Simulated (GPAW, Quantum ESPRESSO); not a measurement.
# Bi2O3 (P-3m1): the O K absorption edge, part 4 of 6

Do two independent programs agree on the O K edge of Bi2O3 (P-3m1)? The same cell and functional are run with XSpectra and with GPAW.

Quantum ESPRESSO 7.5 and GPAW 26.7.0; core-hole supercells, plane-wave PAW LDA.

So far. Step 8 (Spectrum with FCH, O atom 3 (Quantum ESPRESSO)): The hole costs E(hole) − E(ground) = 520.60 eV, and the lowest empty level of the hole cell lies at 12.01 eV, which puts the zero at 532.61 eV. One term is added: -8.83 eV, since the hole is spin-paired here and a spin-polarised one costs that much less in the free atom (computed apart). The photon energy is then 523.78 eV.

### Step 12. The field without a hole (GPAW)

Level of this step: plane-wave PAW DFT, LDA, self-consistent field (GPAW).

The second program starts from its own ground state, on the same cell and functional.

The input, scf.py:

```python
import numpy as np
from ase import Atoms
from ase.parallel import parprint, paropen
from gpaw import GPAW, PW, FermiDirac, Mixer, MixerDif, setup_paths
from gpaw.test import gen
setup_paths.insert(0, '.')
gen('O', name='nch1s', xcname='LDA', corehole=(1, 0, 0), write_xml=True)
from gpaw.mpi import world
world.barrier()

atoms = Atoms('Bi2O3',
    cell=[[3.85352317, 0, 0],
     [-1.92676158, 3.33724896, 0],
     [0, 0, 5.92725986]],
    scaled_positions=[[0.33333333, 0.66666667, 0.24351765],
     [0.66666667, 0.33333333, 0.75648235],
     [0, 0, 0],
     [0.33333333, 0.66666667, 0.63151871],
     [0.66666667, 0.33333333, 0.36848129]],
    pbc=True)
atoms.calc = calc = GPAW(legacy_gpaw=True, mode=PW(500, force_complex_dtype=True), xc='LDA', setups={2: 'nch1s'},
    kpts={'size': (7, 7, 4), 'gamma': True}, occupations=FermiDirac(0.05),
    charge=0, mixer=Mixer(0.1, 5, 50), maxiter=150,
    convergence={'density': 0.0001, 'eigenstates': 1e-6}, txt='scf.txt')
energy = atoms.get_potential_energy() + calc.get_reference_energy()
ef = calc.get_fermi_level()
out = dict(energy=energy, fermi=ef, forces=atoms.get_forces().tolist())
parprint(f'all-electron energy {energy:.4f} eV, Fermi level {ef:.4f} eV')
ev = np.array([[calc.get_eigenvalues(k, s) for k in range(len(calc.get_ibz_k_points()))] for s in range(calc.get_number_of_spins())])
out['homo'], out['lumo'], out['counts'] = ev[ev < ef].max(), ev[ev > ef].min(), sorted(set((ev < ef).sum((0, 2)).tolist()))
out['filled'] = (ev[:, 0] < ef).sum(1).tolist()
import json
with paropen('out.json', 'w') as f:
    json.dump(out, f)
```

The run is started by

```sh
$ OMP_NUM_THREADS=1 mpirun -n 4 gpaw python scf.py
```

Numbers of over 12 decimals in the logs are rounded to 6 here.

What it wrote:

```text
Input parameters:
  convergence: {density: 0.0001,
                eigenstates: 1e-06}
  kpts: {gamma: True,
         size: (7, 7, 4)}
  maxiter: 150
  mixer: {backend: pulay,
          beta: 0.1,
          method: separate,
          nmaxold: 5,
          weight: 50}
  mode: {ecut: 500.0,
         force_complex_dtype: True,
         name: pw}
  occupations: {fixmagmom: False,
                name: fermi-dirac,
[...]
2s(2) :    -0.872866     1.079797
*s    :     0.127134
2p(4) :    -0.337925     0.876472
*p    :     0.662075
*d    :     0.000000
--------------------------------

Diagonalizing with gridspacing h=0.050

state   all-electron     PAW
-------------------------------
2s:      -0.872866    -0.873954
2p:      -0.337925    -0.341740
*d:                    0.050276
*f:                    0.077289
-------------------------------
all-electron energy -1175193.7079 eV, Fermi level 7.6508 eV
[key lines of the parts left out:]
Converged after 15 iterations.
Dipole moment: (-0.000000, 0.000000, 0.000000) |e|*Ang
Free energy:    -33.288389
Fermi level: 7.65084
```

The mesh shows a gap of 1.23 eV, so the hole is first treated in a charged cell, without the excited electron.

### Step 13. Spectrum without a core hole, O atom 3 (GPAW)

This cheap baseline ignores the attraction of the hole: it shows the absorber's empty states as they are in the ground state. The data set with a hole of occupation 0 only carries the core orbital.

The input, xas.py:

```python
import numpy as np
from ase import Atoms
from ase.parallel import parprint, paropen
from gpaw import GPAW, PW, FermiDirac, Mixer, MixerDif, setup_paths
from gpaw.test import gen
setup_paths.insert(0, '.')
gen('O', name='nch1s', xcname='LDA', corehole=(1, 0, 0), write_xml=True)
from gpaw.mpi import world
world.barrier()

atoms = Atoms('Bi2O3',
    cell=[[3.85352317, 0, 0],
     [-1.92676158, 3.33724896, 0],
     [0, 0, 5.92725986]],
    scaled_positions=[[0.33333333, 0.66666667, 0.24351765],
     [0.66666667, 0.33333333, 0.75648235],
     [0, 0, 0],
     [0.33333333, 0.66666667, 0.63151871],
     [0.66666667, 0.33333333, 0.36848129]],
    pbc=True)
atoms.calc = calc = GPAW(legacy_gpaw=True, mode=PW(500, force_complex_dtype=True), xc='LDA', setups={2: 'nch1s'},
    kpts={'size': (7, 7, 4), 'gamma': True}, occupations=FermiDirac(0.02),
    charge=0, mixer=Mixer(0.1, 5, 50), maxiter=150,
    convergence={'density': 0.0001, 'eigenstates': 1e-6}, txt='scf.txt')
energy = atoms.get_potential_energy() + calc.get_reference_energy()
ef = calc.get_fermi_level()
out = dict(energy=energy, fermi=ef, forces=atoms.get_forces().tolist())
parprint(f'all-electron energy {energy:.4f} eV, Fermi level {ef:.4f} eV')
ev = np.array([[calc.get_eigenvalues(k, s) for k in range(len(calc.get_ibz_k_points()))] for s in range(calc.get_number_of_spins())])
out['homo'], out['lumo'], out['counts'] = ev[ev < ef].max(), ev[ev > ef].min(), sorted(set((ev < ef).sum((0, 2)).tolist()))
out['filled'] = (ev[:, 0] < ef).sum(1).tolist()

from ase.units import Ha
from gpaw.xas import dipole_matrix_elements
nb = int(calc.get_number_of_electrons() / 2) + 49
top, nb = nb, nb + 8 + nb // 12
nscf = calc.fixed_density(kpts={'size': (7, 7, 4), 'gamma': True}, nbands=nb,
    convergence={'bands': top, 'eigenstates': 5e-3}, maxiter=60, txt='nscf.txt')
cell = atoms.cell.array
ops = [cell.T @ U.T @ np.linalg.inv(cell.T) for U in nscf.wfs.kd.symmetry.op_scc]
filled = [24]  # bands filled in the ground state, by spin
E = np.arange(-25, 34, 0.1)
fwhm = np.interp(E, [4, 25], [0.9, 3.5])
Y, X, zero, highest = 0, 0, 1e9, 1e9
for spin in range(nscf.get_number_of_spins()):
    wfs = nscf.wfs
    mine = wfs.bd.get_slice()  # this rank's bands
    A = dipole_matrix_elements(wfs.setups[2])
    eps = np.zeros((wfs.kd.nibzkpts, nb))
    d = np.zeros((3, A.shape[1], wfs.kd.nibzkpts, nb), complex)
    for kpt in wfs.kpt_u:
        if kpt.s == spin and 2 in kpt.P_ani:
            eps[kpt.k, mine] = kpt.eps_n * Ha
            d[:, :, kpt.k, mine] = (kpt.weight * wfs.nspins / 2) ** 0.5 * np.inner(A, kpt.P_ani[2])
    world.sum(eps)
    world.sum(d)
    T = np.einsum('amkn,bmkn->abkn', d, d.conj()).real
    T = sum(np.einsum('ai,ijkn,bj->abkn', R, T, R) for R in ops) / len(ops)
    empty = np.ones_like(eps, bool) & (np.arange(nb) >= filled[spin])
    zero, highest = min(zero, eps[empty].min()), min(highest, eps[:, top - 1].min())
    lines = [(eps, T, empty)] if spin == 0 else lines + [(eps, T, empty)]
for eps, T, empty in lines:
    f = np.einsum('aakn->akn', T).reshape(3, -1)
    x = eps.ravel() - zero
    w = np.interp(x, E, fwhm) / 2.35482
    g = np.exp(-0.5 * ((E[:, None] - x) / w) ** 2) / (w * (2 * np.pi) ** 0.5)
    Y = Y + (f * empty.ravel()) @ g.T
    X = X + (f * ~empty.ravel()) @ g.T
out.update(E=E.round(2).tolist(), xas=Y.tolist(), xes=X.tolist(), zero=zero, valid=highest - zero, nk=len(eps), nb=nb)
for i in range(0, len(E), 10):
    parprint(f'{E[i]:7.2f}', *(f'{v:10.3e}' for v in Y[:, i]))
import json
with paropen('out.json', 'w') as f:
    json.dump(out, f)
```

The run is started by

```sh
$ OMP_NUM_THREADS=1 mpirun -n 4 gpaw python xas.py
```

What it wrote:

```text
Input parameters:
  convergence: {density: 0.0001,
                eigenstates: 1e-06}
  kpts: {gamma: True,
         size: (7, 7, 4)}
  maxiter: 150
  mixer: {backend: pulay,
          beta: 0.1,
          method: separate,
          nmaxold: 5,
          weight: 50}
  mode: {ecut: 500.0,
         force_complex_dtype: True,
         name: pw}
  occupations: {fixmagmom: False,
                name: fermi-dirac,
[...]
*p    :     0.662075
*d    :     0.000000
--------------------------------

Diagonalizing with gridspacing h=0.050

state   all-electron     PAW
-------------------------------
2s:      -0.872866    -0.873954
2p:      -0.337925    -0.341740
*d:                    0.050276
*f:                    0.077289
-------------------------------
all-electron energy -1175193.7079 eV, Fermi level 7.4547 eV
[...]
32.00  5.251e-05  5.251e-05  6.201e-05
  33.00  5.336e-05  5.336e-05  5.123e-05
[key lines of the parts left out:]
Converged after 15 iterations.
Dipole moment: (-0.000000, 0.000000, 0.000000) |e|*Ang
Free energy:    -33.288389
Fermi level: 7.45466
```

The O K spectrum, O atom 3, no core hole (energy from the lowest empty level; intensity scaled to a mean of 1 over the first 20 eV; polarised curves are means over the symmetry-equivalent atoms):

| E (eV) | isotropic | ε ⊥ c | ε ∥ c |
| --- | --- | --- | --- |
| -2.00 | 0.00 | 0.00 | 0.00 |
| -1.25 | 0.00 | 0.00 | 0.00 |
| -0.50 | 0.01 | 0.00 | 0.01 |
| 0.25 | 0.15 | 0.12 | 0.21 |
| 1.00 | 0.87 | 0.78 | 1.04 |
| 1.75 | 1.09 | 1.15 | 0.97 |
| 2.50 | 1.89 | 2.06 | 1.55 |
| 3.25 | 3.62 | 4.12 | 2.62 |
| 4.00 | 3.61 | 3.75 | 3.33 |
| 4.75 | 2.58 | 2.06 | 3.62 |
| 5.50 | 0.53 | 0.49 | 0.60 |
| 6.25 | 0.10 | 0.08 | 0.12 |
| 7.00 | 0.26 | 0.18 | 0.41 |
| 7.75 | 0.27 | 0.16 | 0.47 |
| 8.50 | 0.15 | 0.11 | 0.22 |
| 9.25 | 0.18 | 0.17 | 0.20 |
| 10.00 | 0.34 | 0.29 | 0.46 |
| 10.75 | 0.50 | 0.41 | 0.68 |
| 11.50 | 0.64 | 0.52 | 0.88 |
| 12.25 | 0.84 | 0.65 | 1.21 |
| 13.00 | 1.00 | 0.85 | 1.29 |
| 13.75 | 1.09 | 1.12 | 1.03 |
| 14.50 | 1.12 | 1.32 | 0.74 |
| 15.25 | 1.07 | 1.33 | 0.55 |
| 16.00 | 0.94 | 1.20 | 0.43 |
| 16.75 | 0.84 | 1.06 | 0.40 |
| 17.50 | 0.78 | 0.93 | 0.50 |
| 18.25 | 0.76 | 0.79 | 0.68 |
| 19.00 | 0.74 | 0.69 | 0.86 |
| 19.75 | 0.75 | 0.66 | 0.95 |
| 20.50 | 0.77 | 0.70 | 0.92 |
| 21.25 | 0.78 | 0.76 | 0.84 |
| 22.00 | 0.80 | 0.80 | 0.79 |
| 22.75 | 0.85 | 0.85 | 0.85 |
| 23.50 | 0.93 | 0.90 | 0.99 |
| 24.25 | 0.98 | 0.92 | 1.11 |
| 25.00 | 0.95 | 0.87 | 1.10 |
| 25.75 | 0.81 | 0.75 | 0.94 |
| 26.50 | 0.65 | 0.61 | 0.72 |
| 27.25 | 0.53 | 0.52 | 0.54 |
| 28.00 | 0.48 | 0.48 | 0.48 |
| 28.75 | 0.49 | 0.48 | 0.51 |
| 29.50 | 0.53 | 0.49 | 0.59 |
| 30.25 | 0.57 | 0.52 | 0.68 |
| 31.00 | 0.60 | 0.54 | 0.72 |
| 31.75 | 0.61 | 0.56 | 0.69 |

Main maxima below 24 eV (height): 3.5 eV (3.79), 7.4 eV (0.29) and 14.5 eV (1.12). 

The same matrix elements for filled bands give the O K emission of O atom 3 (ground-state approximation; energy from the lowest empty level, largest value 1):

| E (eV) | emission |
| --- | --- |
| -24.00 | 0.00 |
| -23.25 | 0.00 |
| -22.50 | 0.00 |
| -21.75 | 0.00 |
| -21.00 | 0.00 |
| -20.25 | 0.00 |
| -19.50 | 0.00 |
| -18.75 | 0.00 |
| -18.00 | 0.00 |
| -17.25 | 0.00 |
| -16.50 | 0.00 |
| -15.75 | 0.00 |
| -15.00 | 0.00 |
| -14.25 | 0.00 |
| -13.50 | 0.00 |
| -12.75 | 0.00 |
| -12.00 | 0.01 |
| -11.25 | 0.01 |
| -10.50 | 0.01 |
| -9.75 | 0.01 |
| -9.00 | 0.00 |
| -8.25 | 0.00 |
| -7.50 | 0.02 |
| -6.75 | 0.09 |
| -6.00 | 0.12 |
| -5.25 | 0.19 |
| -4.50 | 0.20 |
| -3.75 | 0.48 |
| -3.00 | 1.00 |
| -2.25 | 0.71 |
| -1.50 | 0.44 |
| -0.75 | 0.06 |
| 0.00 | 0.00 |
| 0.75 | 0.00 |
| 1.50 | 0.00 |
| 2.25 | 0.00 |
| 3.00 | 0.00 |

Emission maxima: -3.0 eV (1.00).

### Step 14. Supercell without a hole, the energy reference (GPAW)

Total energies of two programs can't be mixed, so the cell and mesh of GPAW's hole run get a reference energy of their own.

Edit scf.py of step 12 so:

```diff
@@ -10,14 +10,24 @@
 
-atoms = Atoms('Bi2O3',
-    cell=[[3.85352317, 0, 0],
-     [-1.92676158, 3.33724896, 0],
-     [0, 0, 5.92725986]],
-    scaled_positions=[[0.33333333, 0.66666667, 0.24351765],
-     [0.66666667, 0.33333333, 0.75648235],
+atoms = Atoms('Bi6O9',
+    cell=[[-5.78028475, 3.33724896, 0],
+     [-5.78028475, -3.33724896, 0],
+     [3.85352317, 0, 5.92725986]],
+    scaled_positions=[[0.41450588, 0.74783922, 0.24351765],
+     [0.74783922, 0.08117255, 0.24351765],
+     [0.08117255, 0.41450588, 0.24351765],
+     [0.25216078, 0.91882745, 0.75648235],
+     [0.58549412, 0.25216078, 0.75648235],
+     [0.91882745, 0.58549412, 0.75648235],
      [0, 0, 0],
-     [0.33333333, 0.66666667, 0.63151871],
-     [0.66666667, 0.33333333, 0.36848129]],
+     [0.33333333, 0.33333333, 0],
+     [0.66666667, 0.66666667, 0],
+     [0.54383957, 0.8771729, 0.63151871],
+     [0.8771729, 0.21050624, 0.63151871],
+     [0.21050624, 0.54383957, 0.63151871],
+     [0.1228271, 0.78949376, 0.36848129],
+     [0.45616043, 0.1228271, 0.36848129],
+     [0.78949376, 0.45616043, 0.36848129]],
     pbc=True)
-atoms.calc = calc = GPAW(legacy_gpaw=True, mode=PW(500, force_complex_dtype=True), xc='LDA', setups={2: 'nch1s'},
-    kpts={'size': (7, 7, 4), 'gamma': True}, occupations=FermiDirac(0.05),
+atoms.calc = calc = GPAW(legacy_gpaw=True, mode=PW(500, force_complex_dtype=True), xc='LDA', setups={6: 'nch1s'},
+    kpts={'size': (4, 4, 4), 'gamma': True}, occupations=FermiDirac(0.02),
     charge=0, mixer=Mixer(0.1, 5, 50), maxiter=150,
```

The run is started by

```sh
$ OMP_NUM_THREADS=1 mpirun -n 4 gpaw python scf.py
```

What it wrote:

```text
Input parameters:
  convergence: {density: 0.0001,
                eigenstates: 1e-06}
  kpts: {gamma: True,
         size: (4, 4, 4)}
  maxiter: 150
  mixer: {backend: pulay,
          beta: 0.1,
          method: separate,
          nmaxold: 5,
          weight: 50}
  mode: {ecut: 500.0,
         force_complex_dtype: True,
         name: pw}
  occupations: {fixmagmom: False,
                name: fermi-dirac,
[...]
2s(2) :    -0.872866     1.079797
*s    :     0.127134
2p(4) :    -0.337925     0.876472
*p    :     0.662075
*d    :     0.000000
--------------------------------

Diagonalizing with gridspacing h=0.050

state   all-electron     PAW
-------------------------------
2s:      -0.872866    -0.873954
2p:      -0.337925    -0.341740
*d:                    0.050276
*f:                    0.077289
-------------------------------
all-electron energy -3525581.1146 eV, Fermi level 7.5583 eV
[key lines of the parts left out:]
Converged after 15 iterations.
Dipole moment: (0.000000, -0.000000, 0.000000) |e|*Ang
Free energy:    -99.855978
Fermi level: 7.55834
```

Reference energy: -3525581.115 eV with the cores included.

(Part 4 of 6 ends here.)

[Banner, clock and machine lines of the logs are left out without a mark of their own.]

[Logs are printed without paths, hosts, clocks, repeated set-up lines and the standing remarks that a program may print on its own settings, such as how far it seeks lower states.]

[Hosts, paths, dates, database ids (printed as entryN), source tags and the programs' standing remarks are cut or masked in the printed files.]

[Lists of maxima count a maximum above −3 eV only where it reaches 4 % of the highest in the window and stands out from its surroundings by 2 % of it (1.5 % where it reaches 55 %); shoulders and weaker maxima are passed over, and of the rest the first, up to two pre-edge ones and the few strongest are named.]
